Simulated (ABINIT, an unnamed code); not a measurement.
## How the form of the self-energy moves the gap of CaC2 (C2/m)

Aim: compare treatments of exchange, screening and correlation for the gap of CaC2 (C2/m).

Calculated with ABINIT 10.8.3; LDA and many-body steps on it, plane waves.

## 1. Starting point

It takes space group C2/m (No. 12, monoclinic). The conventional cell has a = 7.158 Å, b = 3.831 Å, c = 7.416 Å, α = 90.00°, β = 106.97°, γ = 90.00°. Nearest to Ca lie 9 C at 2.57 to 2.92 Å. Nearest to C lie 1 C at 1.25 Å and 4 Ca at 2.61 to 2.77 Å. C has 1 C at 1.25 Å and 5 Ca at 2.57 to 2.92 Å nearest. Farther neighbours are not listed.

The cell and positions are those that the Materials Project relaxed with its own functionals (PBE, PBE+U or r2SCAN), kept fixed.

## 2. Empty states on the mesh, 4×4×2 mesh, 338 bands

This step: ABINIT 10.8.3; DFT, LDA, plane waves, norm-conserving pseudopotentials.

The sums over transitions need many empty states on a uniform mesh; this step solves for them.

Contents of run.abi:

```
acell 3*1.0 Angstrom
rprim 
  3.578898933300 -1.915293625000 -0.000000000000
  3.578898933300 1.915293625000 0.000000000000
  -2.164249283300 0.000000000000 7.092929654600
ntypat 2
znucl 20 6
natom 6
typat 1 1 2 2 2 2
xred 
  0.797409330000 0.797409330000 0.753510350000
  0.202590670000 0.202590670000 0.246489650000
  0.079222430000 0.079222430000 0.564307530000
  0.920777570000 0.920777570000 0.435692470000
  0.451857890000 0.451857890000 0.058250210000
  0.548142110000 0.548142110000 0.941749790000
pp_dirpath "pseudos"
pseudos "Ca.upf, C.upf"
ecut 37
ngkpt 4 4 2
nshiftk 1
shiftk 0 0 0
kptopt 1
chksymbreak 0
iscf -2
irdden 1
istwfk *1
nband 338
nbdbuf 30
tolwfr 1e-09
nstep 60
prtvol 0
indata_prefix "in"
outdata_prefix "out"
tmpdata_prefix "tmp"
```

On the command line:

```
$ OMP_NUM_THREADS=1 mpirun -n 4 abinit run.abi > log
```

Numbers of over 12 decimals in the logs are rounded to 6 here.

What it wrote:

```text
.Version 10.8.3 of ABINIT. v10.8.2 released Aug 2026.

 Symmetries : space group C2/m (# 12); Bravais mC (1-face-center monocl.)
[... echo of the input left out ...]
== DATASET  1 ==================================================================
-   mpi_nproc: 4, omp_nthreads: 1 (-1 if OMP is not activated)

--- !DatasetInfo
iteration_state: {dtset: 1, }
dimensions: {natom: 6, nkpt: 14, mband: 338, nsppol: 1, nspinor: 1, nspden: 1, mpw: 7080, }
cutoff_energies: {ecut:  37.0, pawecutdg:  -1.0, }
[...]
4.24384    4.24415    4.25900    4.26338    4.27006    4.28185    4.29156    4.30610
   4.33574    4.34826    4.35177    4.37484    4.37993    4.42079    4.44674    4.47266
   4.47959    4.48118
 prteigrs : prtvol=0 or 1, do not print more k-points.

== END DATASET(S) ==============================================================
================================================================================

 -outvars: echo values of variables after computation  --------
            nband         338
             nkpt          14
          spgroup          12
 [... the other variables as echoed above ...]

 Calculation completed.
```

Run time: 9.5 min. Hardware: 4 MPI ranks of Arm Neoverse V1, shared host; peak memory 0.91 GiB; 38 min of CPU time.

This step gave:

```
gap                                                           : 2.180 eV
k of the valence top                                          : 0.5, 0.5, 0.5
k of the conduction bottom                                    : 0.5, 0, 0.5
least direct gap                                              : 2.620 eV
k points computed                                             : 14
lowest point of the top converged band, above the valence top : 109.7843 eV
```

On this mesh the gap is 2.180 eV.

The density comes from a self-consistent run that is not shown.

## 3. Screening, 4×4×2 mesh, 136 bands, screening to 141.5 eV

The RPA dielectric matrix is built and inverted for each q.

This step: RPA screening on LDA, plane waves, norm-conserving pseudopotentials.

Edit run.abi of step 2 so:

```diff
@@ -24,10 +24,11 @@
 chksymbreak 0
-iscf -2
-irdden 1
 istwfk *1
-nband 338
-nbdbuf 30
-tolwfr 1e-09
-nstep 60
-prtvol 0
+occopt 1
+irdwfk 1
+optdriver 3
+nband 136
+ecuteps 5.2
+inclvkb 2
+awtr 1
+symchi 1
 indata_prefix "in"
```

What it wrote:

```text
.Version 10.8.3 of ABINIT. v10.8.2 released Aug 2026.

 Symmetries : space group C2/m (# 12); Bravais mC (1-face-center monocl.)
[... echo of the input left out ...]
== DATASET  1 ==================================================================
-   mpi_nproc: 4, omp_nthreads: 1 (-1 if OMP is not activated)

--- !DatasetInfo
iteration_state: {dtset: 1, }
dimensions: {natom: 6, nkpt: 14, mband: 136, nsppol: 1, nspinor: 1, nspden: 1, mpw: 7080, }
cutoff_energies: {ecut:  37.0, pawecutdg:  -1.0, }
electrons: {nelect:   3.60000000E+01, charge:   0.00000000E+00, occopt:   1.00000000E+00, tsmear:   1.00000000E-02, }

 SCREENING: Calculation of the susceptibility and dielectric matrices

 Based on a program developped by R.W. Godby, V. Olevano, G. Onida, and L. Reining.
 Incorporated in ABINIT by V. Olevano, G.-M. Rignanese, and M. Torrent.
.Using double precision arithmetic ; gwpc =  8

[... cell and pseudopotentials left out ...]
--------------------------------------------------------------------------------

 ==== K-mesh for the wavefunctions ====
 Number of points in the irreducible wedge :    14
[... list of points left out ...]
 Together with  4 symmetry operations and time-reversal symmetry
 yields    32 points in the full Brillouin Zone.

 ==== Q-mesh for the screening function ====
 Number of points in the irreducible wedge :    14
[... list of points left out ...]
 Together with  4 symmetry operations and time-reversal symmetry
 yields    32 points in the full Brillouin Zone.

 setmesh: FFT mesh size selected  =    27x   27x   54
          total number of points  =        39366

 vcoul_init : cutoff-mode = AUXILIARY_FUNCTION
 q-points for optical limit:   1
     1)      0.000010    0.000020    0.000030

- screening: taking advantage of time-reversal symmetry
- Maximum band index for partially occupied states nbvw = 18
- Remaining bands to be divided among processors   nbcw = 118
- Number of bands treated by each node ~29

 Number of electrons calculated from density =   36.0000; Expected =   36.0000
 average of density, n =  0.054861
 r_s =    1.6326
 omega_plasma =   22.5938 [eV]

 calculating chi0 at frequencies [eV] :
  1    0.000000E+00    0.000000E+00
  2    0.000000E+00    2.259375E+01

--------------------------------------------------------------------------------
  q-point number  1        q = ( 0.000000, 0.000000, 0.000000) [r.l.u.]
--------------------------------------------------------------------------------
[... chi0 elements left out ...]
 For q-point:  0.000010 0.000020 0.000030
  dielectric constant =   3.8873
  dielectric constant without local fields =   4.7886

  Average fulfillment of the sum rule on Im[epsilon] for q-point    1 :     68.14  [%]
[... wings left out ...]
  q-point number  2        q = ( 0.250000, 0.000000, 0.000000) [r.l.u.]
--------------------------------------------------------------------------------
[... chi0 elements left out ...]
  Average fulfillment of the sum rule on Im[epsilon] for q-point    2 :     72.92  [%]

 [... 12 further q-points ...]
```

Run time: 2.7 min. Hardware: 4 MPI ranks; peak memory 2.4 GiB; 11 min of CPU time.

Numbers from this step:

```yaml
eps_infinity_with_local_fields_on_this_mesh_along_the_program_s_q_direction: 3.887
the_same_without_local_fields: 4.789
plasma_frequency: 22.59 eV
plane_waves_in_the_screening_matrix: 361
```

Local fields lower ε∞ by 19 %. On a Γ-centred mesh this coarse the value itself is usually too large, while a short band sum pulls it down.

## 4. G0W0, Godby-Needs plasmon pole

The self-energy is evaluated for the states that the input lists, and the levels follow from it, in one-shot runs by the linearised quasiparticle equation.

This step: G0W0 on LDA, plane waves, norm-conserving pseudopotentials.

Edit run.abi of step 3 so:

```diff
@@ -27,8 +27,19 @@
 irdwfk 1
-optdriver 3
+optdriver 4
 nband 136
+gwcalctyp 0
+ecutsigx 37
+symsigma 1
+nkptgw 3
+kptgw 
+  0.5000000000 0.5000000000 0.5000000000
+  0.5000000000 0.0000000000 0.5000000000
+  0.0000000000 0.0000000000 0.0000000000
+bdgw 
+  17 20
+  17 20
+  17 20
 ecuteps 5.2
-inclvkb 2
-awtr 1
-symchi 1
+irdscr 1
+ppmodel 1
 indata_prefix "in"
```

What it wrote:

```text
.Version 10.8.3 of ABINIT. v10.8.2 released Aug 2026.

 Symmetries : space group C2/m (# 12); Bravais mC (1-face-center monocl.)
[... echo of the input left out ...]
== DATASET  1 ==================================================================
-   mpi_nproc: 4, omp_nthreads: 1 (-1 if OMP is not activated)

--- !DatasetInfo
iteration_state: {dtset: 1, }
dimensions: {natom: 6, nkpt: 14, mband: 136, nsppol: 1, nspinor: 1, nspden: 1, mpw: 7080, }
cutoff_energies: {ecut:  37.0, pawecutdg:  -1.0, }
electrons: {nelect:   3.60000000E+01, charge:   0.00000000E+00, occopt:   1.00000000E+00, tsmear:   1.00000000E-02, }

 SIGMA: Calculation of the GW corrections

 Based on a program developped by R.W. Godby, V. Olevano, G. Onida, and L. Reining.
 Incorporated in ABINIT by V. Olevano, G.-M. Rignanese, and M. Torrent.
.Using double precision arithmetic ; gwpc =  8

[... cell and pseudopotentials left out ...]
--------------------------------------------------------------------------------

 ==== K-mesh for the wavefunctions ====
 Number of points in the irreducible wedge :    14
[... list of points left out ...]
 Together with  4 symmetry operations and time-reversal symmetry
 yields    32 points in the full Brillouin Zone.

 ==== Q-mesh for screening function ====
 Number of points in the irreducible wedge :    14
[... list of points left out ...]
 Together with  4 symmetry operations and time-reversal symmetry
 yields    32 points in the full Brillouin Zone.

 vcoul_init : cutoff-mode = AUXILIARY_FUNCTION
 q-points for optical limit:   1
     1)      0.000010    0.000020    0.000030
 setmesh: FFT mesh size selected  =    45x   45x   75
          total number of points  =       151875

 Number of electrons calculated from density =   36.0000; Expected =   36.0000
 average of density, n =  0.054861
 r_s =    1.6326
 omega_plasma =   22.5938 [eV]

 === KS Band Gaps ===
  >>>> For spin  1
   Minimum direct gap =   2.6197 [eV], located at k-point      :   0.5000  0.0000  0.5000
   Fundamental gap    =   2.1803 [eV], Top of valence bands at :   0.5000  0.5000  0.5000
                                       Bottom of conduction at :   0.5000  0.0000  0.5000
 SIGMA fundamental parameters:
 PLASMON POLE MODEL  1
 number of plane-waves for SigmaX                 7077
 number of plane-waves for SigmaC and W            361
 number of plane-waves for wavefunctions          7077
 number of bands                                   136
 number of independent spin polarizations            1
 number of spinorial components                      1
 number of k-points in IBZ                          14
 number of q-points in IBZ                          14
 number of symmetry operations                       4
 number of k-points in BZ                           32
 number of q-points in BZ                           32
 number of frequencies for dSigma/dE                 9
 frequency step for dSigma/dE [eV]                0.25
 number of omega for Sigma on real axis              0
 max omega for Sigma on real axis  [eV]           0.00
 zcut for avoiding poles [eV]                     0.10

 EPSILON^-1 parameters (SCR file):
 dimension of the eps^-1 matrix on file            361
 dimension of the eps^-1 matrix used               361
 number of plane-waves for wavefunctions          7077
 number of bands                                   136
 number of q-points in IBZ                          14
 number of frequencies                               2
 number of real frequencies                          1
 number of imag frequencies                          1

 matrix elements of self-energy operator (all in [eV])

 Perturbative Calculation

--- !SelfEnergy_ee
iteration_state: {dtset: 1, }
kpoint     : [   0.500,    0.500,    0.500, ]
spin       : 1
KS_gap     :    4.447
QP_gap     :    6.867
Delta_QP_KS:    2.419
data: !SigmaeeData |
     Band     E0 <VxcDFT>   SigX SigC(E0)      Z dSigC/dE  Sig(E)    E-E0       E
       17   2.125 -14.384 -18.291   3.030   0.775  -0.291 -15.064  -0.680   1.445
       18   2.227 -14.478 -18.438   3.129   0.775  -0.290 -15.122  -0.644   1.584
       19   6.674 -11.734  -5.640  -3.941   0.825  -0.213  -9.959   1.776   8.450
       20   7.149 -11.508  -5.717  -3.866   0.823  -0.214  -9.923   1.585   8.734

--- !SelfEnergy_ee
iteration_state: {dtset: 1, }
kpoint     : [   0.500,    0.000,    0.500, ]
spin       : 1
KS_gap     :    2.620
QP_gap     :    4.669
Delta_QP_KS:    2.049
data: !SigmaeeData |
     Band     E0 <VxcDFT>   SigX SigC(E0)      Z dSigC/dE  Sig(E)    E-E0       E
       17   1.666 -13.992 -18.173   3.226   0.773  -0.293 -14.730  -0.738   0.928
       18   1.788 -14.117 -18.293   3.268   0.773  -0.294 -14.819  -0.702   1.086
[...]
--- !SelfEnergy_ee
iteration_state: {dtset: 1, }
kpoint     : [   0.000,    0.000,    0.000, ]
spin       : 1
KS_gap     :    3.342
QP_gap     :    5.609
Delta_QP_KS:    2.267
data: !SigmaeeData |
     Band     E0 <VxcDFT>   SigX SigC(E0)      Z dSigC/dE  Sig(E)    E-E0       E
[...]
18   1.958 -13.933 -16.654   1.843   0.781  -0.280 -14.619  -0.686   1.272
       19   5.300 -11.853  -6.579  -3.332   0.814  -0.228 -10.272   1.581   6.880
       20   6.204 -12.931  -7.276  -3.463   0.809  -0.236 -11.158   1.773   7.977

== END DATASET(S) ==============================================================
================================================================================

 -outvars: echo values of variables after computation  --------
           etotal      0.0000000000E+00
            nband         136
             nkpt          14
          spgroup          12
 [... the other variables as echoed above ...]

 Calculation completed.
```

The job ended after 46 s (4 MPI ranks; peak memory 2.2 GiB).

Numbers from this step:

| Item | Value |
| --- | --- |
| G0W0 gap on the points computed | 4.171 eV |
| starting gap on the mesh | 2.180 eV |
| k of the valence top | 0.5, 0.5, 0.5 |
| k of the conduction bottom | 0.5, 0, 0.5 |
| Z at the valence top | 0.775 |
| Z at the conduction bottom | 0.82 |
| least direct G0W0 gap on the computed points | 4.669 eV |

The gap on the mesh goes from 2.18 eV to 4.17 eV, a correction of +1.99 eV.

## 5. G0W0, Engel-Farid plasmon pole

Edit run.abi of step 4 so:

```diff
@@ -43,3 +43,3 @@
 irdscr 1
-ppmodel 1
+ppmodel 4
 indata_prefix "in"
```

What it wrote:

```text
.Version 10.8.3 of ABINIT. v10.8.2 released Aug 2026.

 Symmetries : space group C2/m (# 12); Bravais mC (1-face-center monocl.)
[... echo of the input left out ...]
== DATASET  1 ==================================================================
-   mpi_nproc: 4, omp_nthreads: 1 (-1 if OMP is not activated)

--- !DatasetInfo
iteration_state: {dtset: 1, }
dimensions: {natom: 6, nkpt: 14, mband: 136, nsppol: 1, nspinor: 1, nspden: 1, mpw: 7080, }
cutoff_energies: {ecut:  37.0, pawecutdg:  -1.0, }
electrons: {nelect:   3.60000000E+01, charge:   0.00000000E+00, occopt:   1.00000000E+00, tsmear:   1.00000000E-02, }

 SIGMA: Calculation of the GW corrections

 Based on a program developped by R.W. Godby, V. Olevano, G. Onida, and L. Reining.
 Incorporated in ABINIT by V. Olevano, G.-M. Rignanese, and M. Torrent.
.Using double precision arithmetic ; gwpc =  8

[... cell and pseudopotentials left out ...]
--------------------------------------------------------------------------------

 ==== K-mesh for the wavefunctions ====
 Number of points in the irreducible wedge :    14
[... list of points left out ...]
 Together with  4 symmetry operations and time-reversal symmetry
 yields    32 points in the full Brillouin Zone.

 ==== Q-mesh for screening function ====
 Number of points in the irreducible wedge :    14
[... list of points left out ...]
 Together with  4 symmetry operations and time-reversal symmetry
 yields    32 points in the full Brillouin Zone.

 vcoul_init : cutoff-mode = AUXILIARY_FUNCTION
 q-points for optical limit:   1
     1)      0.000010    0.000020    0.000030
 setmesh: FFT mesh size selected  =    45x   45x   75
          total number of points  =       151875

 Number of electrons calculated from density =   36.0000; Expected =   36.0000
[...]
number of plane-waves for wavefunctions          7077
 number of bands                                   136
 number of q-points in IBZ                          14
 number of frequencies                               2
 number of real frequencies                          1
 number of imag frequencies                          1

 matrix elements of self-energy operator (all in [eV])

 Perturbative Calculation

--- !SelfEnergy_ee
iteration_state: {dtset: 1, }
kpoint     : [   0.500,    0.500,    0.500, ]
spin       : 1
KS_gap     :    4.447
QP_gap     :    6.997
Delta_QP_KS:    2.550
data: !SigmaeeData |
     Band     E0 <VxcDFT>   SigX SigC(E0)      Z dSigC/dE  Sig(E)    E-E0       E
       17   2.125 -14.384 -18.291   2.834   0.793  -0.260 -15.235  -0.852   1.274
       18   2.227 -14.478 -18.438   2.940   0.793  -0.261 -15.287  -0.808   1.419
       19   6.674 -11.734  -5.640  -4.016   0.838  -0.194  -9.993   1.742   8.416
[...]
--- !SelfEnergy_ee
iteration_state: {dtset: 1, }
kpoint     : [   0.500,    0.000,    0.500, ]
spin       : 1
KS_gap     :    2.620
QP_gap     :    4.754
Delta_QP_KS:    2.134
data: !SigmaeeData |
     Band     E0 <VxcDFT>   SigX SigC(E0)      Z dSigC/dE  Sig(E)    E-E0       E
[...]
--- !SelfEnergy_ee
iteration_state: {dtset: 1, }
kpoint     : [   0.000,    0.000,    0.000, ]
spin       : 1
KS_gap     :    3.342
QP_gap     :    5.733
Delta_QP_KS:    2.391
data: !SigmaeeData |
     Band     E0 <VxcDFT>   SigX SigC(E0)      Z dSigC/dE  Sig(E)    E-E0       E
[...]
19   5.300 -11.853  -6.579  -3.442   0.827  -0.208 -10.337   1.516   6.815
       20   6.204 -12.931  -7.276  -3.553   0.822  -0.216 -11.203   1.728   7.931

== END DATASET(S) ==============================================================
================================================================================

 -outvars: echo values of variables after computation  --------
           etotal      0.0000000000E+00
            nband         136
             nkpt          14
          spgroup          12
 [... the other variables as echoed above ...]

 Calculation completed.
```

Run time: 20 s. Hardware: 4 MPI ranks; peak memory 2 GiB.

Numbers from this step:

- G0W0 gap on the points computed: 4.25 eV
- starting gap on the mesh: 2.180 eV
- k of the valence top: 0.5, 0.5, 0.5
- k of the conduction bottom: 0.5, 0, 0.5
- Z at the valence top: 0.793
- Z at the conduction bottom: 0.834
- least direct G0W0 gap on the computed points: 4.754 eV

Against G0W0 in ABINIT (4×4×2 mesh, 136 bands, screening to 141.5 eV, Godby-Needs plasmon pole), the gap moves by +0.079 eV.

## 6. G0W0, Hybertsen-Louie plasmon pole

Edit run.abi of step 5 so:

```diff
@@ -43,3 +43,3 @@
 irdscr 1
-ppmodel 4
+ppmodel 2
 indata_prefix "in"
```

What it wrote:

```text
.Version 10.8.3 of ABINIT. v10.8.2 released Aug 2026.

 Symmetries : space group C2/m (# 12); Bravais mC (1-face-center monocl.)
[... echo of the input left out ...]
== DATASET  1 ==================================================================
-   mpi_nproc: 4, omp_nthreads: 1 (-1 if OMP is not activated)

--- !DatasetInfo
iteration_state: {dtset: 1, }
dimensions: {natom: 6, nkpt: 14, mband: 136, nsppol: 1, nspinor: 1, nspden: 1, mpw: 7080, }
cutoff_energies: {ecut:  37.0, pawecutdg:  -1.0, }
[...]
Band     E0 <VxcDFT>   SigX SigC(E0)      Z dSigC/dE  Sig(E)    E-E0       E
[...]
19   5.300 -11.853  -6.579  -3.691   0.855  -0.170 -10.499   1.354   6.653
       20   6.204 -12.931  -7.276  -3.786   0.852  -0.174 -11.339   1.591   7.795

== END DATASET(S) ==============================================================
================================================================================

 -outvars: echo values of variables after computation  --------
           etotal      0.0000000000E+00
            nband         136
             nkpt          14
          spgroup          12
 [... the other variables as echoed above ...]

 Calculation completed.
```

It took 44 s on 4 MPI ranks; peak memory 2.1 GiB; 2.9 min of CPU time.

Numbers from this step:

- G0W0 gap on the points computed: 4.306 eV
- starting gap on the mesh: 2.180 eV
- k of the valence top: 0.5, 0.5, 0.5
- k of the conduction bottom: 0.5, 0, 0.5
- least direct G0W0 gap on the computed points: 4.837 eV

Against G0W0 in ABINIT (4×4×2 mesh, 136 bands, screening to 141.5 eV, Godby-Needs plasmon pole), the gap moves by +0.135 eV.

[end of part 1 of 2]

[Paths, hosts, dates, memory and timing lines, banners, echoed tables and standing remarks are left out of the program output.]

[Logs are printed without paths, hosts, clocks, repeated set-up lines and the standing remarks that a program may print on its own settings, such as how far it seeks lower states.]

[Runs of the session that timed out or met a known fault of the program may be left out.]

[Hosts, paths, dates, database ids (printed as entryN), source tags and the programs' standing remarks are cut or masked in the printed files.]

[G0W0 gaps are taken among the corrected bands and points alone; a level outside them can change the order at an edge.]

[Where the unnamed code stands beside ABINIT at settings called matched, ABINIT's density can come from a denser mesh and the files from another edition; pairs whose starting gaps differed by over 0.03 eV were left out, so agreement reads better than it is.]
